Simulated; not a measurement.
# Effective band structure of HgCu2SnSe4

How much of the parent's band structure survives the superstructure in HgCu2SnSe4? Spin–orbit coupling is left out of the bands unless a step names it.

Program: an electronic-structure code. Level of theory: DFT, LDA, plane-wave PAW, default files, scalar-relativistic. Results are calculated unless marked as measured.

### Step 1. Starting point

The structure is tetragonal, space group I-42m (No. 121). Conventional cell: a = 5.829 Å, b = 5.829 Å, c = 11.418 Å, α = 90.00°, β = 90.00°, γ = 90.00°. Nearest to Hg lie 4 Se at 2.66 Å. Nearest to Sn lie 4 Se at 2.54 Å. Nearest to Se lie 2 Cu at 2.43 Å and 1 Sn at 2.54 Å and 1 Hg at 2.66 Å. Nearest to Cu lie 4 Se at 2.43 Å. Farther neighbours and most contacts between anions are not listed.

### Step 2. Effective bands

The supercell folds the bands of 4 small cells together. Projecting each state on the small cell's wave vectors undoes that and gives the initial-state part of what angle-resolved photoemission maps, without matrix elements.

Contents of input.yaml:

```yaml
crystal:
  lattice:
    - [-2.9144, 2.9144, 5.70895]
    - [2.9144, -2.9144, 5.70895]
    - [2.9144, 2.9144, -5.70895]
  atoms:
    - { symbol: Hg, position: [0.0, 0.0, 0.0] }
    - { symbol: Sn, position: [0.5, 0.5, 0.0] }
    - { symbol: Se, position: [0.1209, 0.6027, 0.0] }
    - { symbol: Se, position: [0.8791, 0.8791, 0.4818] }
    - { symbol: Se, position: [0.6027, 0.1209, 0.0] }
    - { symbol: Se, position: [0.3973, 0.3973, 0.5182] }
    - { symbol: Cu, position: [0.25, 0.75, 0.5] }
    - { symbol: Cu, position: [0.75, 0.25, 0.5] }
kpoints:
  mp_grid: { grid: [6, 6, 6] }
  band_path:
    path:
      - [[0.0, 0.0, 0.0], [0.0, 0.0, 0.5], [0.25, 0.25, 0.25], [0.0, 0.5, 0.0], [0.0, 0.0, 0.0], [0.5, 0.5, -0.5], [0.315152, 0.684848, -0.315152]]
      - [[-0.315152, 0.315152, 0.315152], [0.0, 0.0, 0.0]]
      - [[0.0, 0.0, 0.5], [-0.130303, 0.130303, 0.5]]
      - [[0.5, 0.5, -0.130303], [0.5, 0.5, -0.5]]
    npoints: 5
scf:
  occupations: { method: fermi_dirac, width: 0.02 }
  n_extra_bands: 11
hamiltonian:
  xc: lda
  pseudopotentials: { kind: paw }
output:
  forces: true
  stress: true
  dos:
    projected: true
    de: 0.05
    e_range: [-30, 12]
    nscf_kmesh: { grid: [10, 10, 10] }
  fatbands: true
  eigenstates:
    kpoints:
      - [0.0, 0.0, 0.0]
      - [0.04195425, -0.04195425, 0.04195425]
      - [0.0839085, -0.0839085, 0.0839085]
      - [0.12586275, -0.12586275, 0.12586275]
      - [0.167817, -0.167817, 0.167817]
      - [0.20977125, -0.20977125, 0.20977125]
      # [... 46 more points ...]
      - [0.41954267, -0.41954267, -0.41264067]
      - [0.46149683, -0.46149683, -0.45459483]
    e_range: [-12.0, 8.0]
    unfold: { supercell_matrix: [[1, -2, 0], [1, 0, -2], [0, 1, 1]] }
  write_density: true
  write_potential: true
  elf: true
  volumetric_format: npy
```

Launch:

```sh
$ dft run input.yaml --threads 4 --pin off --max-ram 10240MiB --backend cpu --events-out ev --progress --plain --runs-dir out
```

Numbers of over 12 decimals in the logs are rounded to 6 here.

Output:

```text
scf.n_extra_bands = 11 over 68 filled bands (N_el = 136.0): the run solves 79 bands
Engine: dft, x86_64-unknown-linux-gnu
Pseudopotentials: kind: paw
Pseudopotential: Hg, paw, valence charge 20, recommended cutoff 420 eV (normal), Hg.paw
Pseudopotential: Sn, paw, valence charge 14, recommended cutoff 420 eV (normal), Sn.paw
Pseudopotential: Se, paw, valence charge 16, recommended cutoff 420 eV (normal), Se.paw
Pseudopotential: Cu, paw, valence charge 19, recommended cutoff 420 eV (normal), Cu.paw
Functional definition: SPW92
  exchange = slater_x
  correlation = pw_c
Crystal: 8 atoms, lattice volume = 193.961 Å³
Basis set: ecut = 420 eV, 3787 PW (Γ)
Bands: 79, of which v1, the nominal top of the filled ones, is band 68 counted from 1 (67 counted from 0)
Symmetry: 8 space group operations
Space group: I-42m (ITA 121), of the structure as read, at distance tolerance 5.8e-5 Å
k-points: 30 of 216 (time reversal used)
Non-local potential: Hg, projectors of the file, l = 0: 3, l = 1: 2, l = 2: 2, l = 3: 1
Non-local potential: Sn, projectors of the file, l = 0: 2, l = 1: 2, l = 2: 2, l = 3: 2
Non-local potential: Se, projectors of the file, l = 0: 2, l = 1: 2, l = 2: 3, l = 3: 1
Non-local potential: Cu, projectors of the file, l = 0: 3, l = 1: 2, l = 2: 3, l = 3: 1
PAW form: soft (Blöchl's): semilocal exchange-correlation on the pseudo side does not see the compensation charge
PAW frozen core: Hg, regenerated for the run's functional, and the local potential with it (the file was generated under x = pbe(κ = 0.804, μ = 0.219515), c = pbe(β = 0.066725))
PAW frozen core: Sn, regenerated for the run's functional, and the local potential with it (the file was generated under x = pbe(κ = 0.804, μ = 0.219515), c = pbe(β = 0.066725))
PAW frozen core: Se, regenerated for the run's functional, and the local potential with it (the file was generated under x = pbe(κ = 0.804, μ = 0.219515), c = pbe(β = 0.066725))
PAW frozen core: Cu, regenerated for the run's functional, and the local potential with it (the file was generated under x = pbe(κ = 0.804, μ = 0.219515), c = pbe(β = 0.066725))
PAW one-centre angular grid: Hg, 590 points (default); XC on 64 Gauss nodes
PAW one-centre angular grid: Sn, 590 points (default); XC on 64 Gauss nodes
PAW one-centre angular grid: Se, 590 points (default); XC on 64 Gauss nodes
PAW one-centre angular grid: Cu, 590 points (default); XC on 64 Gauss nodes
Initial density: superposition of atomic densities (neutral atoms: chi_scale 0, normalization atom), corrected by the library's trained network
Initial wavefunctions: pseudopotential atomic-orbital guess
Functional: x = slater, c = lda
SCF iter   1: F=—  HF=-54048.251656 eV  |F-HF|=—  |Δ(HF+E_count)|=         —  Δρ=9.03e-3  dr2=7.71e-2  ethr=1.77e-3  ⟨swp⟩=6.0  Hψ=8417  notcnv=0  defer=5
preconditioner: auto → Kerker (q_TF=auto, 2.572 Å⁻¹)  [metal: Δε(μ)=0.011 eV  Ē_g=11.192 eV  σ=0.020 eV  W_gap=0.13  n_scr=60 (ndim 8)  ℏωp=22.6 eV  f_vac=0.145  D(μ)=0.60/eV (n_scr^D=0)]
SCF iter   2: F=—  HF=-54048.248322 eV  |F-HF|=—  |Δ(HF+E_count)|=   3.33e-3  Δρ=6.67e-3  dr2=6.40e-2  ethr=5.67e-5  ⟨swp⟩=2.4  Hψ=4939  notcnv=0  defer=153
preconditioner: auto → Resta (q_TF=auto, 2.572 Å⁻¹)  ε∞=5.0  [insulator: Δε(μ)=0.115 eV  Ē_g=11.262 eV  σ=0.020 eV  W_gap=0.66  n_scr=60 (ndim 8)  ℏωp=22.6 eV  f_vac=0.144  D(μ)=0.33/eV (n_scr^D=0)  ε∞_Penn≈5.0]
SCF iter   3: F=—  HF=-54048.234390 eV  |F-HF|=—  |Δ(HF+E_count)|=   1.39e-2  Δρ=2.99e-3  dr2=8.71e-3  ethr=4.70e-5  ⟨swp⟩=2.0  Hψ=4345  notcnv=0  defer=153
SCF iter   4: F=—  HF=-54048.232484 eV  |F-HF|=—  |Δ(HF+E_count)|=   1.91e-3  Δρ=7.45e-4  dr2=7.52e-4  ethr=6.41e-6  ⟨swp⟩=2.0  Hψ=2656  notcnv=0  defer=153
SCF iter   5: F=—  HF=-54048.232394 eV  |F-HF|=—  |Δ(HF+E_count)|=   9.04e-5  Δρ=1.49e-4  dr2=4.43e-5  ethr=5.53e-7  ⟨swp⟩=2.0  Hψ=3004  notcnv=0  defer=153
SCF iter   6: F=—  HF=-54048.232440 eV  |F-HF|=—  |Δ(HF+E_count)|=   4.59e-5  Δρ=7.33e-5  dr2=9.95e-6  ethr=3.26e-8  ⟨swp⟩=2.4  Hψ=3913  notcnv=0  defer=153
SCF iter   7: F=—  HF=-54048.232440 eV  |F-HF|=—  |Δ(HF+E_count)|=   4.39e-7  Δρ=1.31e-5  dr2=4.51e-7  ethr=7.31e-9  ⟨swp⟩=2.0  Hψ=3298  notcnv=0  defer=153
SCF iter   8: F=—  HF=-54048.232440 eV  |F-HF|=—  |Δ(HF+E_count)|=   1.90e-7  Δρ=1.52e-5  dr2=3.71e-7  ethr=7.35e-11  ⟨swp⟩=13.5  Hψ=17693  notcnv=0
SCF iter   9: F=-54048.232440 eV  HF=-54048.232440 eV  |F-HF|=5.26e-9  |Δ(HF+E_count)|=   3.57e-8  Δρ=2.81e-6  dr2=1.24e-8  ethr=7.35e-11  ⟨swp⟩=6.9  Hψ=14452  notcnv=0
SCF 1 converged in 9 iterations: F = -54048.232440 eV  dr2 = 1.24e-8
  greatest PAW one-centre occupation: 1.000 electrons in one spin orbital (limit 2), on the Cu atom at site 7 (counted from 0), in its partial waves of l = 0
NSCF: frozen V_eff on 49 k-points
NSCF: frozen V_eff on 102 k-points
[...]
SCF converged after 9 iterations
Free energy (F): -54048.232440 eV
Harris-Foulkes:  -54048.232440 eV  (|F-HF|=5.26e-9)
Internal energy: -54048.231897 eV  (E = F + TS)
E sigma→0 (E₀):  -54048.232169 eV
Entropy (-TS):   -0.000543 eV (-0.068 meV/atom)
Fermi energy:    8.830402 eV
--- Per-component energies (eV) ---
  E_band       = -3136.470515
  E_kinetic    = 1869.832963
  E_local      = -25446.829935  (includes V_loc(G=0)·N_el)
  E_nonlocal   = -1496.031465
  E_hartree    = 11901.139362
  E_xc         = -1186.730601
  E_vxc        = -981.023358  (∫ρ·V_xc dr)
  E_paw        = -24162.472599  (= ΣΔE_a)
  E_vpaw       = -884.683105  (= ΣTr[D̂ρ^β])
  E_aug_tail   = -0.001085  (compensation charges beyond the density's cutoff)
  E_ewald      = -15537.908297
  E_core_change = 10.769760  (= ΣΔE_core)
  E_smearing   = -0.000543  (= −TS)
  E_closure    = -0.000000  (closes the sum)
  Σ components = -54048.232440   (vs F -54048.232440, Δ=0.00e0)
--- Forces (eV/Å), atoms counted from 1 ---
  atom   1  Hg    -0.00000000     0.00000000    -0.00000000
  atom   2  Sn    -0.00000000     0.00000000    -0.00000000
  atom   3  Se     0.24506810    -0.24506810    -0.58644687
  atom   4  Se     0.24506810     0.24506810     0.58644687
  atom   5  Se    -0.24506810     0.24506810    -0.58644687
  atom   6  Se    -0.24506810    -0.24506810     0.58644687
  atom   7  Cu    -0.00000000     0.00000000     0.00000000
  atom   8  Cu    -0.00000000     0.00000000     0.00000000
  max |Σ_I F_I| component: 9.71e-17 eV/Å
--- Stress (GPa, compression-positive) ---
       -2.104003      -0.000000      -0.000000
        0.000000      -2.104003       0.000000
       -0.000000       0.000000      -1.471887
  P = ⅓ Tr σ = -1.8933 GPa (-18.933 kbar)
--- Band table (eV; the first three rows and the last of 30) ---
  k-point 0: bands = [... 64 lower, 7.1993, 8.1988, 8.8186, 8.8186, 8.8225, 10.7032, 11.2964, 11.7713, ... 7 higher]
  k-point 1: bands = [... 64 lower, 7.5411, 7.6178, 8.4081, 8.7367, 9.4781, 10.9232, 11.2551, 12.1470, ... 7 higher]
  k-point 2: bands = [... 64 lower, 7.6656, 7.6756, 8.1438, 8.4924, 9.7768, 10.2998, 11.5471, 12.0047, ... 7 higher]
  k-point 29: bands = [... 64 lower, 7.1384, 7.4570, 8.0741, 8.0741, 10.0989, 10.6328, 10.6954, 10.6954, ... 7 higher]
```

Run time: 58 s. Hardware: 4 threads of Intel Xeon Platinum 8488C (Sapphire Rapids), shared host; peak memory 1.5 GiB.

This step gave:

| Quantity | Value |
| --- | --- |
| free energy | -54048.2324 eV |
| energy at zero smearing | -54048.2322 eV |
| smearing term TS | 5.43e-4 eV |
| Fermi energy | 8.830 eV |
| symmetry operations | 8 |
| pressure | -1.893 GPa |
| zero of energy | Fermi level |
| share of occupied states in no projected shell | 0.0088 of the occupied states in the window |
| DOS at the Fermi level | 0.0827 states/eV/cell |

A(k,E), total over k along the path and E. Zero: Fermi level.

Values in eV⁻¹, 12 rows by 16 columns, each cell a mean:
```
0.80 0.66 0.19 0.09 0.26 0.36 0.42 0.92 0.82 0.78 0.96 0.73 0.59 0.65 0.54 0.10
0.69 0.23 0.22 0.31 0.29 0.55 0.84 0.63 0.71 0.73 0.41 0.38 0.52 0.64 0.49 0.34
0.29 0.71 0.75 0.57 0.57 0.30 0.14 0.25 0.25 0.28 0.22 0.28 0.33 0.28 0.40 0.60
0.41 0.34 0.25 0.37 0.24 0.22 0.28 0.46 0.43 0.45 0.50 0.29 0.26 0.13 0.13 0.31
1.54 1.02 0.32 0.19 0.22 0.40 0.60 0.93 1.47 1.42 0.99 1.03 0.71 0.43 0.27 0.18
0.93 1.01 1.62 1.64 1.51 1.24 1.26 1.15 0.94 1.00 1.16 1.15 1.23 1.15 1.31 1.62
0.92 1.13 1.00 1.06 0.96 0.98 0.92 1.07 0.93 0.92 0.90 0.90 1.03 1.16 1.16 1.06
0.17 0.28 0.51 0.56 0.70 0.64 0.57 0.26 0.17 0.18 0.39 0.38 0.36 0.60 0.64 0.57
0.82 0.75 0.72 0.74 0.79 0.96 0.89 0.81 0.81 0.81 0.79 0.87 0.90 0.84 0.80 0.76
0.14 0.19 0.27 0.31 0.28 0.25 0.23 0.18 0.15 0.15 0.20 0.29 0.28 0.25 0.26 0.31
0.01 0.01 0.02 0.02 0.02 0.02 0.02 0.01 0.01 0.01 0.01 0.02 0.02 0.02 0.02 0.02
0.01 0.01 0.01 0.01 0.01 0.01 0.01 0.01 0.01 0.01 0.01 0.01 0.01 0.01 0.01 0.01
```
Columns: k along the path (Å⁻¹) from 0 to 4.87 (not evenly spaced); rows upwards: E (eV) from -11.7 to 6.08.

The electronic bands at the labelled points (eV, zero at the Fermi level; # counts the bands kept):

```tsv
point	#24	#25	#26	#27	#28	#29	#30	#31
Γ	-1.65	-0.65	-0.03	-0.03	-0.02	1.86	2.45	2.93
0.40 of the way	-1.35	-1.18	-0.59	-0.15	0.78	1.95	2.55	3.23
X	-1.24	-0.64	-0.51	-0.42	0.03	1.57	2.00	3.77
0.60 of the way	-1.13	-0.67	-0.64	-0.51	0.42	1.28	2.37	3.38
P	-0.93	-0.93	-0.64	-0.51	0.82	0.92	2.86	2.86
0.60 of the way	-1.05	-1.05	-0.86	-0.84	1.13	1.68	2.98	3.10
N	-1.41	-1.28	-0.89	-0.78	1.38	2.15	2.94	2.96
0.60 of the way	-1.40	-1.16	-0.37	-0.18	0.67	2.09	2.38	3.16
Γ	-1.65	-0.65	-0.03	-0.03	-0.02	1.86	2.45	2.93
0.40 of the way	-1.57	-1.15	-0.29	-0.29	0.71	1.89	2.10	2.83
M	-1.71	-1.39	-0.77	-0.77	1.25	1.79	1.85	1.85
0.40 of the way	-1.48	-1.43	-0.93	-0.69	1.35	1.82	1.90	2.09
S	-1.44	-1.34	-0.96	-0.62	1.41	2.07	2.13	2.80
jump to S0	-1.44	-1.34	-0.96	-0.62	1.41	2.07	2.13	2.80
0.40 of the way	-1.24	-1.02	-0.88	-0.66	1.30	1.96	2.85	3.03
Γ	-1.65	-0.65	-0.03	-0.03	-0.02	1.86	2.45	2.93
jump to X	-1.24	-0.64	-0.51	-0.42	0.03	1.57	2.00	3.77
0.40 of the way	-1.25	-0.68	-0.53	-0.53	0.16	1.64	2.04	3.76
R	-1.26	-0.92	-0.81	-0.57	0.54	1.86	2.20	3.52
jump to G	-1.26	-0.92	-0.81	-0.57	0.54	1.86	2.20	3.52
0.60 of the way	-1.47	-1.44	-0.94	-0.71	1.42	1.71	2.07	2.21
M	-1.71	-1.39	-0.77	-0.77	1.25	1.79	1.85	1.85
```

Of the projections kept (Hg s, Hg d, Sn s, Sn p, Se s, Se p, Cu s, Cu d, not projected), the largest for each band there; the rest of the weight can lie on other orbitals:

```tsv
point	#24	#25	#26	#27	#28	#29	#30	#31
Γ	Cu d 0.72	Cu s 0.25	Se p 0.60	Se p 0.60	Se p 0.57	Sn p 0.46	Se p 0.48	Cu s 0.34
X	Cu d 0.47	Cu d 0.49	Se p 0.51	Se p 0.53	Se p 0.36	Se p 0.41	Sn p 0.37	Sn p 0.42
P	Cu d 0.46	Cu d 0.46	Cu d 0.49	Se p 0.51	Se p 0.58	Hg s 0.42	Sn p 0.33	Sn p 0.33
N	Cu d 0.69	Cu d 0.63	Cu d 0.50	Se p 0.46	Se p 0.58	Se p 0.44	Sn p 0.50	Sn p 0.48
Γ	Cu d 0.72	Cu s 0.25	Se p 0.60	Se p 0.60	Se p 0.57	Sn p 0.46	Se p 0.48	Cu s 0.34
M	Cu d 0.81	Cu d 0.63	Cu d 0.53	Cu d 0.53	Se p 0.49	Se p 0.52	Sn p 0.48	Sn p 0.48
```

Peaks of A(k,E) at the labelled points: for each region the eleven nearest the zero at most, each over 6 % of that point's highest, and the highest may be left out; weight and spread sum the levels within three half widths or 0.3 eV, so near peaks share levels. Peaks of the spectral function, the first 40 of 66 rows:

```tsv
point	weight on	E (eV)	A (1/eV)	weight near the peak	rms spread of levels (eV)
Γ	total	-4.96	0.448	0.127	0.001
Γ	total	-3.52	2.5	1.172	0.134
Γ	total	-3.26	1.75	1.14	0.129
Γ	total	-2.54	1.807	0.488	0
Γ	total	-2.16	3.252	1.009	0.021
Γ	total	-0.66	2.725	0.795	0
Γ	total	-0.04	7.332	2.298	0.002
Γ	total	2.92	0.607	0.149	0
Γ	total	3.42	2.578	0.791	0
Γ	total	4.68	3.246	1.516	0.072
Γ	total	4.78	3.339	1.516	0.072
X	total	-4.02	1.761	0.489	0
X	total	-3.5	2.869	0.853	0.007
X	total	-3.14	1.007	0.221	0
X	total	-2.42	1.881	0.814	0.1
X	total	-2.22	2.1	1.313	0.164
X	total	-1.88	3.345	1.421	0.097
X	total	-1.4	1.796	0.494	0
X	total	-0.78	0.293	0.059	0
X	total	1.24	1.479	0.437	0
X	total	1.84	2.99	0.976	0.053
X	total	3.8	1.562	0.498	0.034
U	total	-3.52	1.469	0.489	0.048
U	total	-3.14	0.9	0.296	0.097
U	total	-2.96	0.641	0.296	0.097
U	total	-2.56	0.84	0.179	0
U	total	-2.08	3.281	1.455	0.116
U	total	-1.84	2.339	1.906	0.175
U	total	-1.7	2.188	0.958	0.114
U	total	-1.34	1.771	0.495	0.023
U	total	-0.82	0.244	0.038	0
U	total	1.74	1.776	0.548	0
U	total	2.92	1.347	0.592	0.096
K	total	-3.64	1.643	0.971	0.186
K	total	-3.26	1.485	0.524	0.078
K	total	-2.74	1.832	0.638	0.067
K	total	-1.9	2.925	1.059	0.059
K	total	-1.52	1.447	0.426	0.042
K	total	-0.82	0.785	0.275	0.085
K	total	-0.22	0.691	0.199	0
```

The DOS has structure finer than the step of the table below, so its rows give means over 1 eV, whole bins alone (the curve runs from -23.6 to 5.38 eV). Peaks (eV: height): total -22.1: 60, -7.1: 34.5, -3.5: 19.9, -2.1: 23.4; Cu 3d -3.5: 7.78, -3.1: 5.46, -2.1: 21.9; Se 4p -4.0: 6.97, -3.5: 11.5, -3.1: 6.80, -2.7: 5.17; Hg 5d -7.1: 29.7, -6.9: 23.3; Sn 5p -13.3: 1.29, -4.0: 1.34, 2.9: 2.79, 4.2: 1.08.

* holds the states left over by the projection beside any projected weight of its own, shared among the starred shells. The DOS by E, zero at the Fermi level; means over each step; 7 of 12 lines; values in states/eV/cell:

```tsv
E (eV)	total	Cu 3d	Se 4p	Hg 5d	Sn 5p	Sn 5s	Hg 6s
-23	0	0	0	0	0	0	0
-22	10.0	1.2e-4	0.0276	5.9e-5	4.9e-4	1.2e-5	1.5e-4
-21	0	0	0	0	0	0	0
-20	0	0	0	0	0	0	0
-19	0	0	0	0	0	0	0
-18	0	0	0	0	0	0	0
-17	0	0	0	0	0	0	0
-16	0	0	0	0	0	0	0
-15	0.00316	0	2.3e-5	0	6.2e-6	3.4e-4	1.5e-4
-14	3.28	0.0241	0.0409	0.0306	0.110	0.261	0.0613
-13	4.72	0.0604	0.0130	0.0698	0.323	0.0153	0.0585
-12	0	0	0	0	0	0	0
-11	0	0	0	0	0	0	0
-10	0	0	0	0	0	0	0
-9	0	0	0	0	0	0	0
-8	2.00	0.0206	0.681	0.316	8.6e-4	0.790	0.0172
-7	10.00	0.0331	0.826	8.73	0.0631	0.144	0.0137
-6	2.13	0.0720	1.12	0.0406	0.0923	0.00877	0.671
-5	3.62	0.222	2.28	0.134	0.358	0.00312	0.0296
-4	8.25	1.80	5.20	0.165	0.643	0.00823	0.0635
-3	7.72	3.18	3.89	0.311	0.0976	0.0256	0.0167
-2	11.8	9.81	1.33	0.0775	0.165	0.0662	0.0613
-1	7.37	3.96	2.72	0.0644	0.142	0.0380	0.0542
0	1.20	0.450	0.630	0.0157	0.0162	0.0194	0.0168
1	2.12	0.116	1.06	0.00829	0.0732	0.424	0.182
2	2.74	0.0617	0.879	0.00473	0.567	0.105	0.529
3	4.10	0.0518	0.812	0.00650	1.64	0.0117	0.0964
4	3.51	0.0268	0.659	0.00661	0.639	0.0197	0.0471
```

Sums over each group's atoms; a table of it gives point samples, which can step over narrow peaks. Table of DOS of the group by E, zero at the Fermi level; 7 of 9 lines; values in states/eV:

```tsv
E (eV)	Cu7: Cu 3d	Se3: Se 4p	Hg1: Hg 5d	Sn2: Sn 5p	Sn2: Sn 5s	Hg1: Hg 6s	Cu7: Cu 4s
-23	0	0	0	0	0	0	0
-22	1.3e-4	0.0356	6.6e-5	3.2e-4	5.1e-5	1.1e-4	4.5e-4
-21	0	0	0	0	0	0	0
-20	0	0	0	0	0	0	0
-19	0	0	0	0	0	0	0
-18	0	0	0	0	0	0	0
-17	0	0	0	0	0	0	0
-16	0	0	0	0	0	0	0
-15	0	0	0	0	0	0	0
-14	0.0504	0.115	0.0605	0.0334	0.785	0.0706	0.277
-13	0.0109	0.00121	0.0134	0.0493	5.9e-4	0.00233	0.00392
-12	0	0	0	0	0	0	0
-11	0	0	0	0	0	0	0
-10	0	0	0	0	0	0	0
-9	0	0	0	0	0	0	0
-8	0.0562	1.83	0.812	0.00281	2.10	0.0327	0.0223
-7	0.0675	1.58	20.8	0.107	0.141	0.0164	0.0809
-6	0.0389	0.978	0.0617	0.141	0.00727	0.623	0.0208
-5	0.198	2.96	0.202	0.381	0.00411	0.0153	0.832
-4	1.38	5.76	0.194	1.02	0.00899	0.0793	0.239
-3	2.29	2.90	0.302	0.119	0.0379	0.0232	0.0118
-2	17.9	1.28	0.0883	0.229	0.0876	0.104	0.0937
-1	3.29	2.52	0.0542	0.125	0.0424	0.0614	0.0632
0	0.0846	0.127	0.00342	0.00193	9.3e-4	8.9e-4	4.2e-4
1	0.128	1.22	0.0101	0.0688	0.512	0.154	0.0929
2	0.0635	1.04	0.00490	0.502	0.104	0.688	0.0421
3	0.0670	1.05	0.00715	2.09	0.0153	0.139	0.472
4	0.0321	0.823	0.00953	0.749	0.0329	0.0589	0.613
5	0.0288	0.631	0.00444	0.400	0.0142	0.0267	0.579
```

This run's widths, added to any smearing of the DOS itself: Gaussian 0.35 eV, Lorentzian 0.1 eV plus 0.03 an eV of depth. The intensity by binding energy, zero at the Fermi level; values in % of the maximum within 13 eV:

```tsv
binding energy (eV)	21.2 eV	150 eV	600 eV	1486.7 eV	5414.7 eV
-1	0.753	0.520	0.648	0.395	0.216
0	5.86	3.29	4.01	2.28	1.09
1	38.0	28.8	32.5	16.2	6.77
2	59.3	98.4	98.2	37.1	8.84
3	50.2	25.5	32.0	19.8	10.6
4	58.0	14.0	23.0	18.6	12.0
5	28.5	3.59	9.00	9.92	7.83
6	16.9	1.76	6.03	8.81	8.60
7	98.4	7.74	47.5	98.3	98.3
8	16.6	1.77	7.80	13.0	13.9
9	1.98	0.282	1.11	1.80	1.80
10	0.795	0.172	0.628	0.906	0.898
11	0.459	0.168	0.612	0.818	0.865
12	-	0.293	1.03	1.37	1.66
13	-	2.36	7.70	10.7	14.5
14	-	2.33	7.76	10.8	14.9
15	-	0.324	1.30	1.65	1.98
16	-	0.131	0.770	0.845	0.746
17	-	0.0915	0.810	0.800	0.516
18	-	0.0860	1.09	1.01	0.508
19	-	0.106	1.78	1.60	0.676
20	-	0.182	3.72	3.30	1.26
21	-	0.560	12.8	11.3	4.10
22	-	4.01	94.6	83.0	29.9
23	-	0.792	18.4	16.2	5.85
```

Maxima picked by a test of local sharpness, so broad peaks and shoulders can be missing; peaks within 0.45 eV of a curve's cut are left out. Valence peaks, by row:

```tsv
photon energy (eV)	binding energy (eV)	height (% of the maximum within 13 eV)	main shell	its share (%)
21.2	8	16.8	Se 4p	54.73
21.2	7	100	Hg 5d	88.52
21.2	5.7	21.75	Se 4p	80.23
21.2	3.6	72.19	Se 4p	80.26
21.2	1.9	61.28	Cu 3d	69.87
21.2	0.7	39.32	Se 4p	71.01
150	22.1	4.205	Sn 4d	99.01
150	13.4	4.613	Se 4s	82.54
150	7	7.861	Hg 5d	85.1
150	3.5	30.58	Cu 3d	92.34
150	2.8	26.49	Cu 3d	93.75
150	1.95	100	Cu 3d	99.14
600	22.1	99.24	Sn 4d	99.87
600	13.4	15.02	Se 4s	85.6
600	8	7.871	Hg 5d	47.2
600	7	48.25	Hg 5d	92.63
600	5.7	7.131	Se 4p	48.1
600	3.5	39.57	Cu 3d	68.84
600	2.8	32.85	Cu 3d	72.96
600	1.95	100	Cu 3d	95.65
1487	22.1	87.14	Sn 4d	99.8
1487	13.4	20.89	Se 4s	88
1487	8	13.1	Hg 5d	60.94
1487	7	100	Hg 5d	96.08
1487	5.8	9.183	Se 4p	40.8
1487	3.55	24.61	Se 4p	53.24
1487	1.95	38.03	Cu 3d	84.94
5415	22.1	31.35	Sn 4d	99.38
5415	13.4	28.78	Se 4s	91.78
5415	8	14.05	Hg 5d	57.1
5415	7	100	Hg 5d	96.52
5415	3.6	12.69	Se 4p	69.44
5415	1.85	9.461	Cu 3d	41.26
```

(Part 1 of 2 ends here.)

[Logs are printed without paths, hosts, clocks, repeated set-up lines and the standing remarks that a program may print on its own settings, such as how far it seeks lower states.]

[Hosts, paths, dates, database ids (printed as entryN), source tags and the programs' standing remarks are cut or masked in the printed files.]

[Maps of the electrostatic potential energy from the program leave out the sawtooth potential of an applied field or a dipole correction, so their vacuum need not be flat; work functions include it.]
